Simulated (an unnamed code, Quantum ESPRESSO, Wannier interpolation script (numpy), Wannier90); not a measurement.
# SiOs: spin Hall conductivity from Wannier functions, part 2 of 2

How well does SiOs turn a charge current into a spin current?

unnamed code; PBE, plane waves, spinors with spin–orbit coupling; Wannier interpolation.

So far, spin Hall conductivity: step 4 (Berry-phase sums) -281.

### 5. A variant

Level of this step: Wannier interpolation of PBE plane-wave DFT on spinors with spin-orbit coupling, PAW potentials; rigid bands, intrinsic parts (Wannier interpolation script (numpy)).

One choice of the model is changed to see whether the results hang on it: no averaging over the point group.

berry.in reads:

```
seed = w
model = projections
fermi_energy = 20.79500
temperature = 100
threads = 2
electrons = 12
meshes = 35 35 35
outer_window = 6.53 65.84
frozen_window = 6.53 23.80
subspace_iterations = 15
spread_steps = 150
start = atomic
broadening = 0.05
symmetrise = false
reduce_mesh = false
bands_file = bands.tsv
path = 0 0 0  0 0.5 0  0.5 0.5 0  0 0 0  0.5 0.5 0.5  0 0.5 0
check_window = 1.5
```

Launch:

```
$ python berry.py berry.in
```

Log:

```text
Wannier interpolation of Berry-phase quantities

 bands 76, functions 26, k-points 125 (5 5 5), neighbours 6
 states in the outer window: 60 to 66; frozen: 12 to 18
 subspace: Omega_I = 20.6715 A^2 after 15 iterations; least singular value of the projections 1.06e-01; spread descent 150 steps; share on the trial orbitals 0.9836
 total spread 27.0136 A^2
   n      centre (A)                     spread (A^2)
   1    1.2192    1.7915    1.2584     0.9361
   2    1.2390    1.0544    1.6317     0.8918
   3    1.3945    1.5008    1.9556     0.9021
   4    1.4817    1.4721    1.0011     0.9277
   5    1.9504    1.5249    1.3502     0.8940
   6    1.8984    1.4596    1.6015     0.9442
[...]
sums are averaged over 1 operations of the point group (0 with time reversal)
 Fermi level of the model for 12 electrons at 100 K: 20.8898 eV (+95 meV from the typed one)

 bands on the path within 1.5 eV of the Fermi level: miss against the run's own, r.m.s. 46.9 meV, largest 242 meV (458 levels)
 model ready after 27 s

 anomalous Hall conductivity at the Fermi level (S/cm)
   mesh            T = 0: yz          zx          xy    |  T: yz          zx          xy       seconds   points summed
   35   35   35          0.9       -11.9        -3.0  |        -1.0         0.3        -2.9      24.5     42875
 mesh 35 35 35: spin Hall z:xy x:yz y:zx    -268.9    -286.9    -263.2; orbital    2222.1    2262.9    2209.4; Nernst  -0.027   0.014   0.057
 largest part removed by the averaging on the shifted mesh 35 35 35 (noise of model and mesh): ahc 0, shc 0, ohc 0

 at the Fermi level, T = 100 K: states below 12.000, density of states 0.272 /eV a cell
 anomalous Nernst conductivity yz zx xy (A/(m K)):    -0.027     0.014     0.057
 plasma energies xx yy zz (eV):    4.899    4.989    5.717
[...]
spin Hall conductivity ((hbar/e) S/cm); rows current, columns field
   x        -8.6       -6.7       -4.7
             1.9        1.9     -286.9
            -7.7      294.3       -8.4
   y        19.9       -4.5      286.2
           -10.9       15.3       14.5
          -263.2       16.8       -8.2
   z        -4.6     -268.9       -0.5
           269.4       -4.2       -1.9
            -7.7       -1.1        5.1
 orbital (atom-centred) Hall conductivity ((hbar/e) S/cm); rows current, columns field
   x        -3.9       -3.1       -9.9
             5.5        6.9     2262.9
             0.7    -2268.7       -3.6
   y         0.0       -0.2    -2228.0
            -4.1        7.9        0.7
          2209.4      -14.9      -10.0
   z        -0.3     2222.1        0.0
         -2205.9       -3.3        3.8
             7.3       -1.7        5.8
 Berry curvature dipole D_ab:   0.0042  -0.0062  -0.0074   0.0167  -0.0064  -0.0168  -0.0049   0.0136  -0.0028

[...]
done after 51 s
```

The job ended after 52 s (2 threads of Arm Neoverse V2, shared host; peak memory 0.38 GiB).

Numbers from this step:

* gauge-invariant spread: 20.67 Å²
* miss along the path near the Fermi energy, r.m.s.: 0.04694 eV
* miss along the path near the Fermi energy, largest: 0.2415 eV
* total spread: 27.01 Å²

On the same mesh the spin Hall value goes from -281 to -269 (hbar/e) S/cm, a change of 4.2 %, so on this mesh it hardly hangs on this choice.

### 6. A variant

One choice of the model is changed to see whether the results hang on it: another start of the spread descent.

berry.in: that of step 5 with these lines changed.

```diff
@@ -6,3 +6,4 @@
 electrons = 12
-meshes = 35 35 35
+meshes = 35 35 35  70 70 70
+reduce_mesh = true
 outer_window = 6.53 65.84
@@ -11,6 +12,4 @@
 spread_steps = 150
-start = atomic
 broadening = 0.05
-symmetrise = false
-reduce_mesh = false
+start = sp3
 bands_file = bands.tsv
```

Launch:

```
$ python berry.py berry.in
```

Log:

```text
Wannier interpolation of Berry-phase quantities

 bands 76, functions 26, k-points 125 (5 5 5), neighbours 6
 states in the outer window: 60 to 66; frozen: 12 to 18
 subspace: Omega_I = 20.6715 A^2 after 15 iterations; least singular value of the projections 1.06e-01; spread descent 150 steps; share on the trial orbitals 0.9836
 total spread 26.6220 A^2
   n      centre (A)                     spread (A^2)
   1    1.7206    1.8181    1.6756     0.9216
   2    1.7206    1.8181    1.6756     0.9216
   3    1.2295    1.2265    1.8034     0.9195
   4    1.2295    1.2265    1.8034     0.9195
   5    1.7652    1.1731    1.2390     0.9219
   6    1.7652    1.1731    1.2390     0.9219
[...]
sums are averaged over 96 operations of the point group (48 with time reversal)
 Fermi level of the model for 12 electrons at 100 K: 20.8909 eV (+96 meV from the typed one)

 bands on the path within 1.5 eV of the Fermi level: miss against the run's own, r.m.s. 46.6 meV, largest 243 meV (456 levels)
 model ready after 13 s

 anomalous Hall conductivity at the Fermi level (S/cm)
   mesh            T = 0: yz          zx          xy    |  T: yz          zx          xy       seconds   points summed
   35   35   35          0.0         0.0         0.0  |         0.0         0.0         0.0      24.5     42875
   70   70   70          0.0         0.0         0.0  |         0.0         0.0         0.0       8.7     15000
 mesh 35 35 35: spin Hall z:xy x:yz y:zx    -286.1    -286.1    -286.1; orbital    2258.3    2258.3    2258.3; Nernst   0.000   0.000   0.000
 mesh 70 70 70: spin Hall z:xy x:yz y:zx    -300.4    -300.4    -300.4; orbital    2265.2    2265.2    2265.2; Nernst   0.000   0.000   0.000
 largest part removed by the averaging on the shifted mesh 35 35 35 (noise of model and mesh): ahc 1, shc 23, ohc 25

 at the Fermi level, T = 100 K: states below 12.000, density of states 0.249 /eV a cell
[...]
plasma energies xx yy zz (eV):    4.981    4.981    4.981
[...]
spin Hall conductivity ((hbar/e) S/cm); rows current, columns field
   x         0.0        0.0        0.0
             0.0        0.0     -300.4
             0.0      300.4        0.0
   y         0.0        0.0      300.4
             0.0        0.0        0.0
          -300.4        0.0        0.0
   z         0.0     -300.4        0.0
           300.4        0.0        0.0
             0.0        0.0        0.0
 orbital (atom-centred) Hall conductivity ((hbar/e) S/cm); rows current, columns field
   x         0.0        0.0        0.0
             0.0        0.0     2265.2
             0.0    -2265.2        0.0
   y         0.0        0.0    -2265.2
             0.0        0.0        0.0
          2265.2        0.0        0.0
   z         0.0     2265.2        0.0
         -2265.2        0.0        0.0
             0.0        0.0        0.0
[...]
done after 47 s
```

Run time: 47 s. Hardware: 2 threads; peak memory 0.38 GiB; 81 s of CPU time.

This step gave:

* gauge-invariant spread: 20.67 Å²
* miss along the path near the Fermi energy, r.m.s.: 0.04662 eV
* miss along the path near the Fermi energy, largest: 0.2434 eV
* total spread: 26.62 Å²

On the same mesh the spin Hall value goes from -279 to -300 (hbar/e) S/cm, a change of 7.4 %.

### 7. By hand

The volume an atom is 12.68 Å³, and its cube root, d = 2.33 Å, serves as a length scale. One conductance quantum over that length gives (e²/h)/d = 3.874×10⁻⁵ S / 2.33×10⁻⁸ cm = 1663 S/cm. The computed -281 (ħ/e) × S/cm is -0.17 of that. For a sample with a resistivity of 50 μΩ cm (σ = 2×10⁴ S/cm, a value assumed for the example) the spin Hall angle, θ = (2e/ħ) σ_s/σ, would be 2 × -281/20000 = -2.8 %; authors who leave out the factor 2 quote half of that.

### 8. Outcome

```json
{
  "spin Hall conductivity z:xy (spin:current,field) at 100 K": "-281 (hbar/e) S/cm",
  "orbital Hall conductivity z:xy at 100 K, atom-centred L of all projected shells": "2238 (hbar/e) S/cm",
  "Wannier functions": "26, miss along the path 47 meV r.m.s. near the Fermi energy"
}
```

What this shows: The spin Hall conductivity z:xy is -281 (hbar/e) S/cm. Within ±1.0 eV this spin Hall component is largest in size, about -351, with the Fermi energy shifted by -0.20 eV, and it changes sign in that range; away from zero shift the mesh wasn't checked. Only the intrinsic part is computed; wherever there are carriers, scattering adds side-jump and skew parts of either sign. The cell comes from a database of computed structures and need not be a phase that has been made.

[Logs and program files are shortened in this print: banners, set-up blocks, solver, clock and traceback lines can be left out without a mark of their own.]

[Logs are printed without paths, hosts, clocks, repeated set-up lines and the standing remarks that a program may print on its own settings, such as how far it seeks lower states.]

[Hosts, paths, dates, database ids (printed as entryN), source tags and the programs' standing remarks are cut or masked in the printed files.]

[Where a cell is said to come from a database of computed structures, the database is the Materials Project.]

[Lattice constants of own cells that a recipe calls measured were typed without a cited source.]

[This study's Quantum ESPRESSO runs used version 7.5.]
